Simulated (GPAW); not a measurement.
## Energy-loss spectra of SiO (model structure) at finite momentum

What would EELS show for SiO (model structure) at finite q? The structure is a model built here, which may or may not match a known phase. It was built so: All S replaced by O and Sn replaced by Si in the Cmcm structure of SnS. The cell given below was relaxed beforehand with the unnamed code.

Program: GPAW 26.7.0. Level of theory: DFT, PBE, plane-wave PAW (GPAW data sets), scalar-relativistic, RPA, finite momentum transfer. Results are calculated unless marked as measured.

## (1) Set-up

Symmetry: Cmcm, No. 63, orthorhombic system. The conventional cell has a = 3.167 Å, b = 12.188 Å, c = 3.188 Å, α = 90.00°, β = 90.00°, γ = 90.00°. Nearest to Si lie 1 O at 1.75 Å. Nearest to O lie 1 Si at 1.75 Å. All S replaced by O and Sn replaced by Si in the Cmcm structure of SnS. Farther neighbours and most contacts between anions are not listed.

As a file:

```
Si O
1.0
     1.58358   -6.09418    0.00000
     1.58358    6.09418    0.00000
     0.00000    0.00000    3.18793
Si O
2 2
Direct
  0.15809 0.84191 0.75000
  0.84191 0.15809 0.25000
  0.30199 0.69801 0.75000
  0.69801 0.30199 0.25000
```

## (2) Ground state

First the ground state: is it a metal or has it a gap?

This step: DFT, PBE, plane-wave PAW (GPAW data sets), scalar-relativistic, ground state (GPAW 26.7.0).

gs.py reads:

```python
from ase import Atoms
from ase.dft.bandgap import bandgap
from gpaw import GPAW, PW, FermiDirac

atoms = Atoms(['Si', 'Si', 'O', 'O'],
              cell=[[1.58357831, -6.09418287, 0.00000000],
                    [1.58357831, 6.09418287, 0.00000000],
                    [0.00000000, 0.00000000, 3.18793247]],
              scaled_positions=[[0.15808777, 0.84191223, 0.75000000],
                                [0.84191223, 0.15808777, 0.25000000],
                                [0.30199077, 0.69800923, 0.75000000],
                                [0.69800923, 0.30199077, 0.25000000]],
              pbc=[True, True, True])
atoms.calc = GPAW(mode=PW(500), xc='PBE', kpts={'size': (7, 7, 7), 'gamma': True},
                  occupations=FermiDirac(0.05), maxiter=150, txt='gs.txt')
print('energy (eV)', atoms.get_potential_energy())
print('Fermi level (eV)', atoms.calc.get_fermi_level())
print('valence electrons', atoms.calc.get_number_of_electrons())
print('gap (eV)', bandgap(atoms.calc, output=None)[0])
print('direct gap (eV)', bandgap(atoms.calc, direct=True, output=None)[0])
atoms.calc.write('gs.gpw')
```

Started as:

```bash
$ OMP_NUM_THREADS=1 python gs.py
```

Numbers of over 12 decimals in the logs are rounded to 6 here.

What it wrote:

```text
__  _  _
 | _ |_)|_||  |
 |__||  | ||/\| - 26.7.0

Versions:
  Python: 3.12.14
  ASE:    3.29.0
  Numpy:  2.5.5
  Scipy:  1.18.1
  Libxc:  7.0.0

Input parameters:
  mode=PW(ecut=500.0),
  kpts=MonkhorstPack(size=(7, 7, 7), gamma=True),
  maxiter=150,
  occupations=Occupations(name='fermi-dirac', width=0.05, fixmagmom=False),
  xc=XC(name='PBE')

Diagonalizing LCAO Hamiltonian
Converting LCAO to pw mode

[...]
|         14 |        11.876 |     0.000 |
|         15 |        12.309 |     0.000 |

Gap: 1.795 eV
Transition (v -> c):
  (s=0, k=20, n=9, [0.14, 0.14, 0.29]) -> (s=0, k=46, n=10, [0.29, 0.14, 0.00])
Direct/indirect transitions are different
Direct gap: 2.153 eV
Transition at: (s=0, k=78, n=9, [0.43, 0.00, 0.00])

--- standard output ---
energy (eV) -23.807868
Fermi level (eV) 4.805528
valence electrons 20.0
gap (eV) 1.794646
direct gap (eV) 2.152580
[key lines of the parts left out:]
Converged in 9 steps
Free energy:     -23.807868
dipole moment: (-0.000004, 0.000000, -0.000004)  # |e|*Ang
```

Elapsed: 2 min, on 1 thread of Arm Neoverse N1, shared host; peak memory 0.22 GiB.

Read-outs, printed or worked out from the files:

| Quantity | Value |
| --- | --- |
| energy | -23.81 eV |
| Fermi energy | 4.806 eV |
| gap on the k-mesh | 1.795 eV |
| direct gap on the mesh | 2.153 eV |
| electrons | 20 |

There is a gap, 1.79 eV on this mesh (points off the mesh can give less).

## (3) Bands for the response

At the fixed density, many empty bands are solved on the mesh of the response, since the spectrum sums over them.

This step: DFT, PBE, plane-wave PAW (GPAW data sets), scalar-relativistic, bands at fixed density (GPAW 26.7.0).

nscf.py reads:

```python
from ase.dft.bandgap import bandgap
from gpaw import GPAW, FermiDirac

calc = GPAW('gs.gpw').fixed_density(kpts={'size': (8, 8, 8), 'gamma': True}, nbands=40, convergence={'bands': 34},
                                    occupations=FermiDirac(0.001), txt='nscf.txt')
print('gap (eV)', bandgap(calc, output=None)[0])
print('direct gap (eV)', bandgap(calc, direct=True, output=None)[0])
calc.write('full.gpw', mode='all')
```

Started as:

```bash
$ OMP_NUM_THREADS=1 python nscf.py
```

What it wrote:

```text
Diagonalizing LCAO Hamiltonian
Converting LCAO to pw mode
convergence criteria:
- Maximum integral of absolute [eigenst]ate change: 4e-08 eV^2 / valence electron
maximum number of iterations: 150

SCF iterations
|iter     |      energy | eigst |  dens |
|iter:   1||             | +3.28 |       |
|iter:   2||             | +1.85 |       |
|iter:   3||             | +0.75 |       |
[...]
|iter:  12||             | -6.64 |       |
|iter:  13||             | -7.32 |       |
|iter:  14||             | -7.88c|       |
SCF steps: 14
  __  _  _
 | _ |_)|_||  |
 |__||  | ||/\| - 26.7.0

Versions:
  Python: 3.12.14
  ASE:    3.29.0
  Numpy:  2.5.5
  Scipy:  1.18.1
  Libxc:  7.0.0

Input parameters:
  mode=PW(ecut=500.0),
  convergence={'bands': 34},
  gpts=array([35, 35, 18]),
  kpts=MonkhorstPack(size=(8, 8, 8), gamma=True),
  maxiter=150,
  nbands=40,
  occupations=Occupations(name='fermi-dirac', width=0.001, fixmagmom=False),
  parallel={},
  xc=XC(name='PBE')

--- standard output ---
gap (eV) 1.839587
direct gap (eV) 2.246567
```

Run time: 9.9 min. Hardware: 1 thread; peak memory 0.38 GiB.

Numbers from this step:

| Quantity | Value |
| --- | --- |
| gap on the k-mesh | 1.840 eV |
| direct gap on the mesh | 2.247 eV |

## (4) Loss at finite momentum

At finite momentum transfer the loss function −Im 1/ε shows plasmons and single-particle transitions.

This step: DFT, PBE, plane-wave PAW (GPAW data sets), scalar-relativistic, RPA, finite momentum transfer (GPAW 26.7.0).

eels.py reads:

```python
import numpy as np
from gpaw.response.df import DielectricFunction

df = DielectricFunction('full.gpw', frequencies={'type': 'nonlinear', 'domega0': 0.03, 'omega2': 8},
                        ecut=80,
                        eta=0.1,
                        nbands=34,
                        txt='df.txt')
for i, q_c in enumerate([[0.0000000000, 0.1250000000, 0.0000000000], [0.0000000000, 0.2500000000, 0.0000000000], [0.0000000000, 0.3750000000, 0.0000000000], [0.0000000000, 0.5000000000, 0.0000000000]]):
    df.get_eels_spectrum(xc='RPA', q_c=np.array(q_c), filename=f'eels_{i}.csv')
```

Started as:

```bash
$ OMP_NUM_THREADS=1 python eels.py
```

What it wrote:

```text
Using integrator: PointIntegrator
NonLinearFrequencyDescriptor(from 0.000 to 47.973 eV, 460 points)
Nonperiodic BCs:  [False False False]
Using integrator: PointIntegrator
NonLinearFrequencyDescriptor(from 0.000 to 47.973 eV, 460 points)
Nonperiodic BCs:  [False False False]

Calculating chi0 body with:
    Ground state adapter containing:
    Number of spins: 1
    Number of kpoints: 512
    Number of irreducible kpoints: 150
    Number of completely occupied states: 10
    Number of partially occupied states: 10

    Linear response parametrization:
    q_c: [0.0, 0.125, 0.0]
    Number of frequency points: 460
    Planewave cutoff: 80.0
    Number of bands: 34
    Number of planewaves: 103
    Broadening (eta): 0.1

Integrating chi0 body.

Symmetries of q_c:
    Direct symmetries (Uq -> q): 1
    Indirect symmetries (TUq -> q): 0
In total 1 allowed symmetries.

  ( 1  0  0)
  ( 0  1  0)
  ( 0  0  1)

512 groups of equivalent kpoints. 0.0% reduction.

Integral kind: spectral function
```

It took 6.6 min on 1 thread; peak memory 0.46 GiB.

Numbers from this step:

```
centre of weight of the strongest loss peak in the window : 19.17 eV
```

The loss function −Im 1/ε(q,E) has structure finer than the step of the table below, so its rows give means over 1 eV, whole bins alone (the curve runs from 0 to 24.0 eV). Peaks (eV: height): q = 0.26 Å⁻¹ 13.1: 1.09, 15.8: 1.48, 19.2: 2.09; q = 0.51 Å⁻¹ 12.4: 1.01, 19.7: 1.83; q = 0.77 Å⁻¹ 12.7: 0.854, 14.8: 1.02, 20.4: 1.51, 23.3: 1.19; q = 1.02 Å⁻¹ 15.1: 0.831, 19.8: 1.14, 23.4: 1.06.

The momentum lies along (0.97, 0.25, 0.00); shown as far as the bands summed reach, 24 eV; sum at mesh points, not converged in k. Table of loss function −Im 1/ε(q,E) by energy loss; means over each step:

```tsv
energy loss (eV)	q = 0.26 Å⁻¹	q = 0.51 Å⁻¹	q = 0.77 Å⁻¹	q = 1.02 Å⁻¹
1	0.00156	0.00128	0.00109	9.7e-4
2	0.00768	0.00431	0.00387	0.00381
3	0.0443	0.0277	0.0213	0.0212
4	0.153	0.102	0.0668	0.0572
5	0.101	0.125	0.112	0.0807
6	0.0827	0.100	0.118	0.114
7	0.139	0.151	0.138	0.156
8	0.365	0.294	0.246	0.198
9	0.411	0.362	0.351	0.323
10	0.410	0.443	0.424	0.373
11	0.347	0.366	0.388	0.385
12	0.604	0.631	0.544	0.443
13	0.916	0.854	0.730	0.529
14	0.877	0.812	0.669	0.610
15	1.06	0.976	0.941	0.784
16	1.30	1.04	0.783	0.699
17	1.14	1.02	0.877	0.708
18	1.33	1.13	0.916	0.651
19	1.89	1.46	1.17	0.911
20	1.93	1.76	1.34	1.09
21	1.55	1.47	1.26	0.985
22	1.04	1.04	1.01	0.893
23	1.03	1.10	1.14	1.00
```

## (5) What came out

| Quantity | Value |
| --- | --- |
| centre of weight of the strongest loss peak in the window (loss at finite momentum, q = 0.26 per Å) | 19.2 eV |

At q = 0.26 Å⁻¹ the loss function has distinct maxima near 13.1 eV, 15.9 eV, 18.0 eV and 19.2 eV. Heights and fine structure depend on the k-mesh and the broadening typed. The window ends at 24 eV, and stronger loss can lie above it. Excitons are missing, and the PBE gap sets the onset of loss too low as a rule.

[Machine, clock and banner lines and Python warnings are left out of the logs.]

[Logs are printed without paths, hosts, clocks, repeated set-up lines and the standing remarks that a program may print on its own settings, such as how far it seeks lower states.]

[Hosts, paths, dates, database ids (printed as entryN), source tags and the programs' standing remarks are cut or masked in the printed files.]
